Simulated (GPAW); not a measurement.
## Energy-loss spectra of Zr at finite momentum

Wanted: the plasmon energy of Zr and how it moves with q.

Calculated with GPAW 26.7.0; DFT, PBE, plane-wave PAW (GPAW data sets), scalar-relativistic, RPA, finite momentum transfer.

## Step 1: Set-up

It takes space group P6_3/mmc (No. 194, hexagonal). Conventional cell: a = 3.232 Å, b = 3.232 Å, c = 5.147 Å, α = 90.00°, β = 90.00°, γ = 120.00°. Nearest to Zr lie 12 Zr at 3.18 to 3.23 Å.

As a file:

```xyz
2
Lattice="3.2320 0.0000 0.0000 -1.6160 2.7990 0.0000 0.0000 0.0000 5.1470" Properties=species:S:1:pos:R:3 pbc="T T T"
Zr    1.6160    0.9330    3.8603
Zr    0.0000    1.8660    1.2868
```

## Step 2: Bands for the response

At the fixed density, many empty bands are solved on the mesh of the response, since the spectrum sums over them.

This step: DFT, PBE, plane-wave PAW (GPAW data sets), scalar-relativistic, bands at fixed density (GPAW 26.7.0).

nscf.py

```python
from ase.dft.bandgap import bandgap
from gpaw import GPAW, FermiDirac

calc = GPAW('gs.gpw').fixed_density(kpts={'size': (15, 15, 9), 'gamma': True}, nbands=54, convergence={'bands': 48},
                                    occupations=FermiDirac(0.05), txt='nscf.txt')
print('gap (eV)', bandgap(calc, output=None)[0])
print('direct gap (eV)', bandgap(calc, direct=True, output=None)[0])
print('top band over the Fermi level (eV)', min(calc.get_eigenvalues(kpt=k)[47] for k in range(len(calc.get_ibz_k_points()))) - calc.get_fermi_level())
calc.write('full.gpw', mode='all')
```

The run is started by

```sh
OMP_NUM_THREADS=1 python nscf.py
```

Numbers of over 12 decimals in the logs are rounded to 6 here.

Output:

```text
Diagonalizing LCAO Hamiltonian
Converting LCAO to pw mode
convergence criteria:
- Maximum integral of absolute [eigenst]ate change: 4e-08 eV^2 / valence electron
maximum number of iterations: 150

SCF iterations
|iter     |      energy | eigst |  dens |
|iter:   1||             | +3.58 |       |
|iter:   2||             | +2.27 |       |
|iter:   3||             | +1.11 |       |
[...]
|iter:  10||             | -6.58 |       |
|iter:  11||             | -7.23 |       |
|iter:  12||             | -7.74c|       |
SCF steps: 12
  __  _  _
 | _ |_)|_||  |
 |__||  | ||/\| - 26.7.0

Versions:
  Python: 3.12.14
  ASE:    3.29.0
  Numpy:  2.5.5
  Scipy:  1.18.1
  Libxc:  7.0.0

Input parameters:
  mode=PW(ecut=500.0),
  convergence={'bands': 48},
  gpts=array([18, 18, 27]),
  kpts=MonkhorstPack(size=(15, 15, 9), gamma=True),
  maxiter=150,
  nbands=54,
  occupations=Occupations(name='fermi-dirac', width=0.05, fixmagmom=False),
  parallel={},
  xc=XC(name='PBE')

--- standard output ---
gap (eV) 0.0
direct gap (eV) 0.0
top band over the Fermi level (eV) 35.073790
```

Run time: 4 min. Hardware: 1 thread of Arm Neoverse V2, shared host; peak memory 0.41 GiB.

## Step 3: Loss at finite momentum

The inverse dielectric function at finite momentum is what electrons and inelastic X-rays measure.

This step: DFT, PBE, plane-wave PAW (GPAW data sets), scalar-relativistic, RPA, finite momentum transfer (GPAW 26.7.0).

eels.py

```python
import numpy as np
from gpaw.response.df import DielectricFunction

df = DielectricFunction('full.gpw', frequencies={'type': 'nonlinear', 'domega0': 0.03, 'omega2': 8},
                        ecut=50,
                        eta=0.15,
                        nbands=48,
                        txt='df.txt')
for i, q_c in enumerate([[0.0666666667, 0.0000000000, 0.0000000000], [0.1333333333, 0.0000000000, 0.0000000000], [0.2000000000, 0.0000000000, 0.0000000000], [0.2666666667, 0.0000000000, 0.0000000000], [0.3333333333, 0.0000000000, 0.0000000000], [0.4000000000, 0.0000000000, 0.0000000000]]):
    df.get_eels_spectrum(xc='RPA', q_c=np.array(q_c), filename=f'eels_{i}.csv')
```

The run is started by

```sh
OMP_NUM_THREADS=1 python eels.py
```

Output:

```text
Using integrator: PointIntegrator
NonLinearFrequencyDescriptor(from 0.000 to 88.070 eV, 529 points)
Nonperiodic BCs:  [False False False]
Using integrator: PointIntegrator
NonLinearFrequencyDescriptor(from 0.000 to 88.070 eV, 529 points)
Nonperiodic BCs:  [False False False]
Using integrator: PointIntegrator

Calculating chi0 body with:
    Ground state adapter containing:
    Number of spins: 1
    Number of kpoints: 2025
    Number of irreducible kpoints: 211
    Number of completely occupied states: 10
    Number of partially occupied states: 14

    Linear response parametrization:
    q_c: [0.0666666667, 0.0, 0.0]
    Number of frequency points: 529
    Planewave cutoff: 50.0
    Number of bands: 48
    Number of planewaves: 35
    Broadening (eta): 0.15

Integrating chi0 body.

Symmetries of q_c:
    Direct symmetries (Uq -> q): 2
    Indirect symmetries (TUq -> q): 0
In total 2 allowed symmetries.

1080 groups of equivalent kpoints. 46.666667% reduction.

Integral kind: spectral function
```

Wall time 8.5 min (1 thread); peak memory 0.24 GiB.

This step gave:

```
centre of weight of the strongest loss peak in the window : 17.27 eV
```

The loss function −Im 1/ε(q,E) has structure finer than the step of the table below, so its rows give means over 2 eV, whole bins alone (the curve runs from 0 to 35.0 eV). Peaks (eV: height): q = 0.15 Å⁻¹ 17.4: 3.27; q = 0.30 Å⁻¹ 17.7: 3.15; q = 0.45 Å⁻¹ 17.6: 3.04; q = 0.60 Å⁻¹ 18.0: 2.57; q = 0.75 Å⁻¹ 8.8: 0.579, 18.2: 2.14.

The momentum lies along (0.87, 0.50, 0.00); shown as far as the bands summed reach, 35 eV; sum at mesh points, not converged in k. Loss function −Im 1/ε(q,E) against energy loss; means over each step:

```csv
energy loss (eV),q = 0.15 Å⁻¹,q = 0.30 Å⁻¹,q = 0.45 Å⁻¹,q = 0.60 Å⁻¹,q = 0.75 Å⁻¹,q = 0.90 Å⁻¹
2,0.0351,0.0356,0.0372,0.0399,0.0440,0.0510
4,0.0802,0.0862,0.0979,0.111,0.126,0.142
6,0.149,0.153,0.163,0.176,0.194,0.211
8,0.320,0.359,0.398,0.415,0.404,0.369
10,0.359,0.340,0.328,0.330,0.344,0.354
12,0.486,0.464,0.441,0.408,0.373,0.353
14,0.930,0.867,0.771,0.676,0.588,0.511
16,2.02,1.88,1.67,1.41,1.18,0.993
18,2.50,2.50,2.44,2.26,1.92,1.52
20,0.646,0.685,0.769,0.908,1.07,1.12
22,0.231,0.255,0.301,0.358,0.431,0.536
24,0.115,0.127,0.149,0.183,0.233,0.296
26,0.0842,0.0897,0.1000,0.114,0.136,0.170
28,0.324,0.328,0.329,0.336,0.346,0.353
30,0.399,0.396,0.382,0.373,0.363,0.354
32,0.302,0.302,0.288,0.283,0.275,0.262
34,0.542,0.535,0.500,0.473,0.450,0.436
```

## Step 4: Outcome

| Quantity | Value |
| --- | --- |
| centre of weight of the strongest loss peak in the window (loss at finite momentum, q = 0.15 per Å) | 17.3 eV |

In words: At q = 0.15 Å⁻¹ the loss function has distinct maxima near 9.2 eV, 17.4 eV and 29.0 eV. Loss at finite momentum: the centre of weight of the main loss peak, taken over the points above half height, moves from 17.3 eV at q = 0.15 Å⁻¹ to 18.2 eV at 0.90 Å⁻¹. Heights and fine structure depend on the k-mesh and the broadening typed. The window ends at 35 eV, and stronger loss can lie above it. 

[Machine, clock and banner lines and Python warnings are left out of the logs.]

[Logs are printed without paths, hosts, clocks, repeated set-up lines and the standing remarks that a program may print on its own settings, such as how far it seeks lower states.]

[Hosts, paths, dates, database ids (printed as entryN), source tags and the programs' standing remarks are cut or masked in the printed files.]
